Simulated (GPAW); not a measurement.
**I K ELNES/XANES of Ag3SI (Pm-3m) from DFT**

Aim: the near-edge shape at the I K edge of Ag3SI (Pm-3m), and what the core hole does to it.

Main program and level: GPAW 26.7.0; X-ray absorption from dipole matrix elements to empty bands, plane-wave PAW LDA.

### 1. Starting point

The structure is cubic, space group Pm-3m (No. 221). The conventional cell has a = 4.890 Å, b = 4.890 Å, c = 4.890 Å, α = 90.00°, β = 90.00°, γ = 90.00°. I has 12 Ag at 3.46 Å nearest. Nearest to Ag lie 2 S at 2.44 Å and 4 I at 3.46 Å and 8 Ag at 3.46 Å. Nearest to S lie 6 Ag at 2.44 Å. Farther neighbours and most contacts between anions are not listed.

As a file:

```cif
data_structure
_symmetry_space_group_name_H-M 'Pm-3m'
_symmetry_Int_Tables_number 221
_cell_length_a 4.8900
_cell_length_b 4.8900
_cell_length_c 4.8900
_cell_angle_alpha 90.000
_cell_angle_beta 90.000
_cell_angle_gamma 90.000
_cell_volume 116.93
loop_
_atom_site_label
_atom_site_type_symbol
_atom_site_symmetry_multiplicity
_atom_site_Wyckoff_symbol
_atom_site_fract_x
_atom_site_fract_y
_atom_site_fract_z
_atom_site_occupancy
I1 I 1 a 0.00000 0.00000 0.00000 1
Ag1 Ag 3 c 0.50000 0.00000 0.50000 1
S1 S 1 b 0.50000 0.50000 0.50000 1
```

### 2. Ground state of the crystal

A plain self-consistent run shows whether there is a gap, which decides the set-up of the core-hole run.

Contents of scf.py:

```python
import numpy as np
from ase import Atoms
from ase.parallel import parprint, paropen
from gpaw import GPAW, PW, FermiDirac, Mixer, MixerDif, setup_paths
from gpaw.test import gen
setup_paths.insert(0, '.')
gen('I', name='nch1s', xcname='LDA', corehole=(1, 0, 0), write_xml=True)
from gpaw.mpi import world
world.barrier()

atoms = Atoms('IAg3S',
    cell=[[4.89, 0, 0],
     [0, 4.89, 0],
     [0, 0, 4.89]],
    scaled_positions=[[0, 0, 0],
     [0.5, 0, 0.5],
     [0, 0.5, 0.5],
     [0.5, 0.5, 0],
     [0.5, 0.5, 0.5]],
    pbc=True)
atoms.calc = calc = GPAW(legacy_gpaw=True, mode=PW(430, force_complex_dtype=True), xc='LDA', setups={0: 'nch1s'},
    kpts={'size': (5, 5, 5), 'gamma': True}, occupations=FermiDirac(0.05),
    charge=0, mixer=Mixer(0.1, 5, 50), maxiter=150,
    convergence={'density': 0.0001, 'eigenstates': 1e-6}, txt='scf.txt')
energy = atoms.get_potential_energy() + calc.get_reference_energy()
ef = calc.get_fermi_level()
out = dict(energy=energy, fermi=ef, forces=atoms.get_forces().tolist())
parprint(f'all-electron energy {energy:.4f} eV, Fermi level {ef:.4f} eV')
ev = np.array([[calc.get_eigenvalues(k, s) for k in range(len(calc.get_ibz_k_points()))] for s in range(calc.get_number_of_spins())])
out['homo'], out['lumo'], out['counts'] = ev[ev < ef].max(), ev[ev > ef].min(), sorted(set((ev < ef).sum((0, 2)).tolist()))
out['filled'] = (ev[:, 0] < ef).sum(1).tolist()
import json
with paropen('out.json', 'w') as f:
    json.dump(out, f)
```

The run is started by

```sh
> OMP_NUM_THREADS=1 mpirun -n 4 gpaw python scf.py
```

Numbers of over 12 decimals in the logs are rounded to 6 here.

The program printed:

```text
Input parameters:
  convergence: {density: 0.0001,
                eigenstates: 1e-06}
  kpts: {gamma: True,
         size: (5, 5, 5)}
  maxiter: 150
  mixer: {backend: pulay,
          beta: 0.1,
          method: separate,
          nmaxold: 5,
          weight: 50}
  mode: {ecut: 430.0,
         force_complex_dtype: True,
         name: pw}
  occupations: {fixmagmom: False,
                name: fermi-dirac,
                width: 0.05}
  setups: {0: nch1s}

Initialize ...

[... PAW data sets ...]

Reference energy: -637601.665929  # eV

Spin-paired calculation

[... convergence settings ...]
Symmetries present (total): 48
  [... symmetry matrices ...]

125 k-points: 5 x 5 x 5 Monkhorst-Pack grid
10 k-points in the irreducible part of the Brillouin zone
       k-points in crystal coordinates                weights
   0:     0.00000000    0.00000000    0.00000000          1/125
   1:     0.20000000    0.00000000    0.00000000          6/125
   2:     0.20000000    0.20000000    0.00000000         12/125
   3:     0.20000000    0.20000000    0.20000000          8/125
   4:     0.40000000    0.00000000    0.00000000          6/125
   5:     0.40000000    0.20000000    0.00000000         24/125
   6:     0.40000000    0.20000000    0.20000000         24/125
   7:     0.40000000    0.40000000    0.00000000         12/125
   8:     0.40000000    0.40000000    0.20000000         24/125
   9:     0.40000000    0.40000000    0.40000000          8/125

Wave functions: Plane wave expansion
  Cutoff energy: 430.000 eV
  Number of coefficients (min, max): 2349, 2393
  Pulay-stress correction: 0.000000 eV/Ang^3 (de/decut=0.000000)
  Using FFTW library
  Wavefunction extrapolation:
    Improved wavefunction reuse through dual PAW basis

Occupation numbers: Fermi-Dirac:
  width: 0.0500  # eV

Eigensolver
   Davidson(niter=2)

Densities:
  Coarse grid: 24*24*24 grid
  Fine grid: 48*48*48 grid
  Total Charge: 0.000000

Density mixing:
  Method: separate
  Backend: pulay
  Linear mixing parameter: 0.1
  old densities: 5
  Width of damping distribution: 1.1
  Damping of long wavelength oscillations: 50

[... Hamiltonian set-up ...]
Number of atoms: 5
Number of atomic orbitals: 44
Number of bands in calculation: 43
Number of valence electrons: 64
Bands to converge: occupied

... initialized

Initializing position-dependent things.

Density initialized from atomic densities
Creating initial wave functions:
  43 bands from LCAO basis set

Positions:
   0 I      0.000000    0.000000    0.000000    ( 0.0000,  0.0000,  0.0000)
   1 Ag     2.445000    0.000000    2.445000    ( 0.0000,  0.0000,  0.0000)
   2 Ag     0.000000    2.445000    2.445000    ( 0.0000,  0.0000,  0.0000)
   3 Ag     2.445000    2.445000    0.000000    ( 0.0000,  0.0000,  0.0000)
   4 S      2.445000    2.445000    2.445000    ( 0.0000,  0.0000,  0.0000)

Unit cell:
           periodic     x           y           z      points  spacing
  1. axis:    yes    4.890000    0.000000    0.000000    24     0.2037
  2. axis:    yes    0.000000    4.890000    0.000000    24     0.2037
  3. axis:    yes    0.000000    0.000000    4.890000    24     0.2037

  Lengths:   4.890000   4.890000   4.890000
  Angles:   90.000000  90.000000  90.000000

Effective grid spacing dv^(1/3) = 0.2038

iter:   1   -18.710350
iter:   2   -18.417960   -1.85  -1.62
iter:   3   -18.064579   -2.03  -1.71
iter:   4   -18.077660   -3.61  -1.93
iter:   5   -18.043109   -3.40  -1.95
iter:   6   -18.041117   -4.57  -2.76
iter:   7   -18.036208c  -3.96  -2.80
iter:   8   -18.036120c  -5.65  -3.15
iter:   9   -18.036101c  -6.09c -3.57
iter:  10   -18.036092c  -6.94c -3.82
iter:  11   -18.036093c  -6.90c -3.96
iter:  12   -18.036092c  -7.45c -4.58c

Converged after 12 iterations.

Dipole moment: (-0.000000, -0.000000, -0.000000) |e|*Ang

Energy contributions relative to reference atoms: (reference = -637601.665929)

Kinetic:        +11.794295
Potential:      -12.971810
External:        +0.000000
XC:             -17.071558
Entropy (-ST):   -0.000035
Local:           +0.213000
SIC:             +0.000000
--------------------------
Free energy:    -18.036110
Extrapolated:   -18.036092

Showing only first 2 kpts
 Kpt  Band  Eigenvalues  Occupancy
  0    30      3.34568    2.00000
  0    31      3.34568    2.00000
  0    32      5.62275    0.00515
  0    33      6.89296    0.00000

  1    30      3.52918    2.00000
  1    31      3.52918    2.00000
  1    32      6.57081    0.00000
  1    33      7.02415    0.00000

Fermi level: 5.32480

Gap: 0.733 eV
Transition (v -> c):
  (s=0, k=7, n=31, [0.40, 0.40, 0.00]) -> (s=0, k=0, n=32, [0.00, 0.00, 0.00])
Direct/indirect transitions are different
Direct gap: 1.227 eV
Transition at: (s=0, k=7, n=31, [0.40, 0.40, 0.00])

Forces in eV/Ang:
  0 I     0.00000    0.00000    0.00000
  1 Ag    0.00000    0.00000    0.00000
  2 Ag    0.00000    0.00000    0.00000
  3 Ag    0.00000    0.00000    0.00000
  4 S     0.00000    0.00000    0.00000
Scalar-relativistic atomic LDA calculation for I (Iodine, Z=53)
Core hole in 1s state (1s occupation: 2.0)
750 radial gridpoints.
|------------------------------------------------|
|------------------------------------------------|
[... the atom generator's iteration count ...]

Energy contributions:
-------------------------
Kinetic:    +7449.955612
XC:          -175.139014
Potential: -14381.528657
-------------------------
Total:      -7106.712060

state      eigenvalue         ekin         rmax
-----------------------------------------------
1s^2.0 : -1209.139615  1543.035640        0.018
2s^2.0 :  -186.928855   323.216333        0.099
2p^6.0 :  -168.047964   304.619507        0.079
3s^2.0 :   -37.712101    93.981618        0.286
3p^6.0 :   -31.567703    87.105136        0.280
3d^10.0:   -22.279455    79.604171        0.232
4s^2.0 :    -6.613382    26.829787        0.681
4p^6.0 :    -4.680349    23.091242        0.715
4d^10.0:    -1.849952    16.785462        0.778
5s^2.0 :    -0.647743     4.526909        1.696
5p^5.0 :    -0.266097     2.796681        2.019
-----------------------------------------------
(units: Bohr and Hartree)

Generating PAW setup
Kinetic energy of the core from tauc = 7665.929858056125
Cutoffs:
rc(s)=2.200
rc(p)=2.200
rc(d)=2.200
rc(vbar)=1.980
rc(comp)=2.200
rc(nct)=2.200

Kinetic energy of the core states: 7426.918390
Charge: 0.0
Core electrons: 46.0
Valence electrons: 7.0
Pseudo-core charge: 1.967241
Shape function alpha=2.066
Pseudo-electron charge 9.858615
state    eigenvalue         norm
--------------------------------
5s(2) :    -0.647743     1.314114
*s    :     0.352257
5p(5) :    -0.266097     1.052629
*p    :     0.733903
*d    :     0.000000
--------------------------------

Diagonalizing with gridspacing h=0.050

state   all-electron     PAW
-------------------------------
5s:      -0.647743    -0.648146
5p:      -0.266097    -0.266411
*d:                    0.036048
*f:                    0.073074
-------------------------------
all-electron energy -637619.7020 eV, Fermi level 5.3248 eV
```

Run time: 8.1 s. Hardware: 4 MPI ranks of Intel Xeon Platinum 8375C at 2.90GHz (Ice Lake), shared host; peak memory 0.19 GiB.

The mesh shows a gap of 0.73 eV, so the hole is first treated in a charged cell, without the excited electron.

### 3. Spectrum without a core hole, I atom 1

This cheap baseline ignores the attraction of the hole: it shows the absorber's empty states as they are in the ground state. The data set with a hole of occupation 0 only carries the core orbital.

The absorber has 12 Ag at 3.46 Å (cuboctahedral, site symmetry m-3m).

Contents of xas.py:

```python
import numpy as np
from ase import Atoms
from ase.parallel import parprint, paropen
from gpaw import GPAW, PW, FermiDirac, Mixer, MixerDif, setup_paths
from gpaw.test import gen
setup_paths.insert(0, '.')
gen('I', name='nch1s', xcname='LDA', corehole=(1, 0, 0), write_xml=True)
from gpaw.mpi import world
world.barrier()

atoms = Atoms('IAg3S',
    cell=[[4.89, 0, 0],
     [0, 4.89, 0],
     [0, 0, 4.89]],
    scaled_positions=[[0, 0, 0],
     [0.5, 0, 0.5],
     [0, 0.5, 0.5],
     [0.5, 0.5, 0],
     [0.5, 0.5, 0.5]],
    pbc=True)
atoms.calc = calc = GPAW(legacy_gpaw=True, mode=PW(430, force_complex_dtype=True), xc='LDA', setups={0: 'nch1s'},
    kpts={'size': (5, 5, 5), 'gamma': True}, occupations=FermiDirac(0.02),
    charge=0, mixer=Mixer(0.1, 5, 50), maxiter=150,
    convergence={'density': 0.0001, 'eigenstates': 1e-6}, txt='scf.txt')
energy = atoms.get_potential_energy() + calc.get_reference_energy()
ef = calc.get_fermi_level()
out = dict(energy=energy, fermi=ef, forces=atoms.get_forces().tolist())
parprint(f'all-electron energy {energy:.4f} eV, Fermi level {ef:.4f} eV')
ev = np.array([[calc.get_eigenvalues(k, s) for k in range(len(calc.get_ibz_k_points()))] for s in range(calc.get_number_of_spins())])
out['homo'], out['lumo'], out['counts'] = ev[ev < ef].max(), ev[ev > ef].min(), sorted(set((ev < ef).sum((0, 2)).tolist()))
out['filled'] = (ev[:, 0] < ef).sum(1).tolist()

from ase.units import Ha
from gpaw.xas import dipole_matrix_elements
nb = int(calc.get_number_of_electrons() / 2) + 73
top, nb = nb, nb + 8 + nb // 12
nscf = calc.fixed_density(kpts={'size': (4, 4, 4), 'gamma': True}, nbands=nb,
    convergence={'bands': top, 'eigenstates': 5e-3}, maxiter=60, txt='nscf.txt')
cell = atoms.cell.array
ops = [cell.T @ U.T @ np.linalg.inv(cell.T) for U in nscf.wfs.kd.symmetry.op_scc]
filled = [32]  # bands filled in the ground state, by spin
E = np.arange(-25, 34, 0.1)
fwhm = np.interp(E, [4, 25], [10.6, 10.6])
Y, X, zero, highest = 0, 0, 1e9, 1e9
for spin in range(nscf.get_number_of_spins()):
    wfs = nscf.wfs
    mine = wfs.bd.get_slice()  # this rank's bands
    A = dipole_matrix_elements(wfs.setups[0])
    eps = np.zeros((wfs.kd.nibzkpts, nb))
    d = np.zeros((3, A.shape[1], wfs.kd.nibzkpts, nb), complex)
    for kpt in wfs.kpt_u:
        if kpt.s == spin and 0 in kpt.P_ani:
            eps[kpt.k, mine] = kpt.eps_n * Ha
            d[:, :, kpt.k, mine] = (kpt.weight * wfs.nspins / 2) ** 0.5 * np.inner(A, kpt.P_ani[0])
    world.sum(eps)
    world.sum(d)
    T = np.einsum('amkn,bmkn->abkn', d, d.conj()).real
    T = sum(np.einsum('ai,ijkn,bj->abkn', R, T, R) for R in ops) / len(ops)
    empty = np.ones_like(eps, bool) & (np.arange(nb) >= filled[spin])
    zero, highest = min(zero, eps[empty].min()), min(highest, eps[:, top - 1].min())
    lines = [(eps, T, empty)] if spin == 0 else lines + [(eps, T, empty)]
for eps, T, empty in lines:
    f = np.einsum('aakn->akn', T).reshape(3, -1)
    x = eps.ravel() - zero
    w = np.interp(x, E, fwhm) / 2.35482
    g = np.exp(-0.5 * ((E[:, None] - x) / w) ** 2) / (w * (2 * np.pi) ** 0.5)
    Y = Y + (f * empty.ravel()) @ g.T
    X = X + (f * ~empty.ravel()) @ g.T
out.update(E=E.round(2).tolist(), xas=Y.tolist(), xes=X.tolist(), zero=zero, valid=highest - zero, nk=len(eps), nb=nb)
for i in range(0, len(E), 10):
    parprint(f'{E[i]:7.2f}', *(f'{v:10.3e}' for v in Y[:, i]))
import json
with paropen('out.json', 'w') as f:
    json.dump(out, f)
```

The run is started by

```sh
> OMP_NUM_THREADS=1 mpirun -n 4 gpaw python xas.py
```

The program printed:

```text
Input parameters:
  convergence: {density: 0.0001,
                eigenstates: 1e-06}
  kpts: {gamma: True,
         size: (5, 5, 5)}
  maxiter: 150
  mixer: {backend: pulay,
          beta: 0.1,
          method: separate,
          nmaxold: 5,
          weight: 50}
  mode: {ecut: 430.0,
         force_complex_dtype: True,
         name: pw}
  occupations: {fixmagmom: False,
                name: fermi-dirac,
[...]
*p    :     0.733903
*d    :     0.000000
--------------------------------

Diagonalizing with gridspacing h=0.050

state   all-electron     PAW
-------------------------------
5s:      -0.647743    -0.648146
5p:      -0.266097    -0.266411
*d:                    0.036048
*f:                    0.073074
-------------------------------
all-electron energy -637619.7020 eV, Fermi level 5.2813 eV
[...]
32.00  1.096e-08  1.096e-08  1.096e-08
  33.00  1.091e-08  1.091e-08  1.091e-08
[key lines of the parts left out:]
Converged after 12 iterations.
Dipole moment: (-0.000000, -0.000000, -0.000000) |e|*Ang
Free energy:    -18.036105
Fermi level: 5.28129
```

It took 15 s on 4 MPI ranks; peak memory 0.22 GiB; 58 s of CPU time.

The I K spectrum, I atom 1, no core hole (energy from the lowest empty level; intensity scaled to a mean of 1 over the first 20 eV):

| E (eV) | intensity |
| --- | --- |
| -2.0 | 0.36 |
| -1.0 | 0.47 |
| 0.0 | 0.59 |
| 1.0 | 0.70 |
| 2.0 | 0.81 |
| 3.0 | 0.90 |
| 4.0 | 0.97 |
| 5.0 | 1.01 |
| 6.0 | 1.02 |
| 7.0 | 1.02 |
| 8.0 | 1.00 |
| 9.0 | 0.98 |
| 10.0 | 0.97 |
| 11.0 | 0.96 |
| 12.0 | 0.97 |
| 13.0 | 0.99 |
| 14.0 | 1.03 |
| 15.0 | 1.07 |
| 16.0 | 1.11 |
| 17.0 | 1.15 |
| 18.0 | 1.19 |
| 19.0 | 1.22 |
| 20.0 | 1.23 |
| 21.0 | 1.24 |
| 22.0 | 1.24 |
| 23.0 | 1.22 |
| 24.0 | 1.20 |
| 25.0 | 1.17 |
| 26.0 | 1.14 |
| 27.0 | 1.11 |
| 28.0 | 1.08 |
| 29.0 | 1.06 |
| 30.0 | 1.04 |
| 31.0 | 1.03 |
| 32.0 | 1.02 |

Main maxima below 26 eV (height): 6.2 eV (1.02) and 21.0 eV (1.24). A K edge sees empty p states on the absorber.

The same matrix elements for filled bands give the I K emission of I atom 1 (ground-state approximation; energy from the lowest empty level, largest value 1):

```
E (eV)  emission
-24.00      0.00
-23.25      0.00
-22.50      0.00
-21.75      0.00
-21.00      0.00
-20.25      0.00
-19.50      0.00
-18.75      0.00
-18.00      0.00
-17.25      0.01
-16.50      0.01
-15.75      0.02
-15.00      0.03
-14.25      0.05
-13.50      0.07
-12.75      0.10
-12.00      0.14
-11.25      0.18
-10.50      0.24
 -9.75      0.31
 -9.00      0.39
 -8.25      0.48
 -7.50      0.58
 -6.75      0.67
 -6.00      0.76
 -5.25      0.85
 -4.50      0.92
 -3.75      0.97
 -3.00      1.00
 -2.25      1.00
 -1.50      0.98
 -0.75      0.93
  0.00      0.87
  0.75      0.78
  1.50      0.69
  2.25      0.60
  3.00      0.50
```

Emission maxima: -2.6 eV (1.00).

### 4. Reference energy of the supercell

The photon energy needs a difference of total energies, so the cell and mesh of the coming hole run are first run without a hole.

scf.py, as its differences from that of step 2:

```diff
@@ -10,14 +10,19 @@
 
-atoms = Atoms('IAg3S',
-    cell=[[4.89, 0, 0],
-     [0, 4.89, 0],
-     [0, 0, 4.89]],
+atoms = Atoms('I2Ag6S2',
+    cell=[[4.89, 0, 4.89],
+     [0, 4.89, 4.89],
+     [-4.89, 0, 4.89]],
     scaled_positions=[[0, 0, 0],
      [0.5, 0, 0.5],
+     [0.5, 0, 0],
+     [0, 0, 0.5],
+     [0, 0.5, 0],
+     [0.5, 0.5, 0.5],
      [0, 0.5, 0.5],
      [0.5, 0.5, 0],
-     [0.5, 0.5, 0.5]],
+     [0.25, 0.5, 0.75],
+     [0.75, 0.5, 0.25]],
     pbc=True)
 atoms.calc = calc = GPAW(legacy_gpaw=True, mode=PW(430, force_complex_dtype=True), xc='LDA', setups={0: 'nch1s'},
-    kpts={'size': (5, 5, 5), 'gamma': True}, occupations=FermiDirac(0.05),
+    kpts={'size': (4, 4, 4), 'gamma': True}, occupations=FermiDirac(0.02),
     charge=0, mixer=Mixer(0.1, 5, 50), maxiter=150,
```

The run is started by

```sh
> OMP_NUM_THREADS=1 mpirun -n 4 gpaw python scf.py
```

The program printed:

```text
Input parameters:
  convergence: {density: 0.0001,
                eigenstates: 1e-06}
  kpts: {gamma: True,
         size: (4, 4, 4)}
  maxiter: 150
  mixer: {backend: pulay,
          beta: 0.1,
          method: separate,
          nmaxold: 5,
          weight: 50}
  mode: {ecut: 430.0,
         force_complex_dtype: True,
         name: pw}
  occupations: {fixmagmom: False,
                name: fermi-dirac,
[...]
5s(2) :    -0.647743     1.314114
*s    :     0.352257
5p(5) :    -0.266097     1.052629
*p    :     0.733903
*d    :     0.000000
--------------------------------

Diagonalizing with gridspacing h=0.050

state   all-electron     PAW
-------------------------------
5s:      -0.647743    -0.648146
5p:      -0.266097    -0.266411
*d:                    0.036048
*f:                    0.073074
-------------------------------
all-electron energy -1275239.3986 eV, Fermi level 5.3388 eV
[key lines of the parts left out:]
Converged after 12 iterations.
Dipole moment: (-0.000000, -0.000000, -0.000000) |e|*Ang
Free energy:    -36.066725
Fermi level: 5.33882
```

It took 19 s on 4 MPI ranks; peak memory 0.3 GiB.

Reference energy: -1275239.399 eV with the cores included.

[end of part 1 of 2]

[Banner, clock and machine lines of the logs are left out without a mark of their own.]

[Logs are printed without paths, hosts, clocks, repeated set-up lines and the standing remarks that a program may print on its own settings, such as how far it seeks lower states.]

[Hosts, paths, dates, database ids (printed as entryN), source tags and the programs' standing remarks are cut or masked in the printed files.]

[Lists of maxima count a maximum above −3 eV only where it reaches 4 % of the highest in the window and stands out from its surroundings by 2 % of it (1.5 % where it reaches 55 %); shoulders and weaker maxima are passed over, and of the rest the first, up to two pre-edge ones and the few strongest are named.]
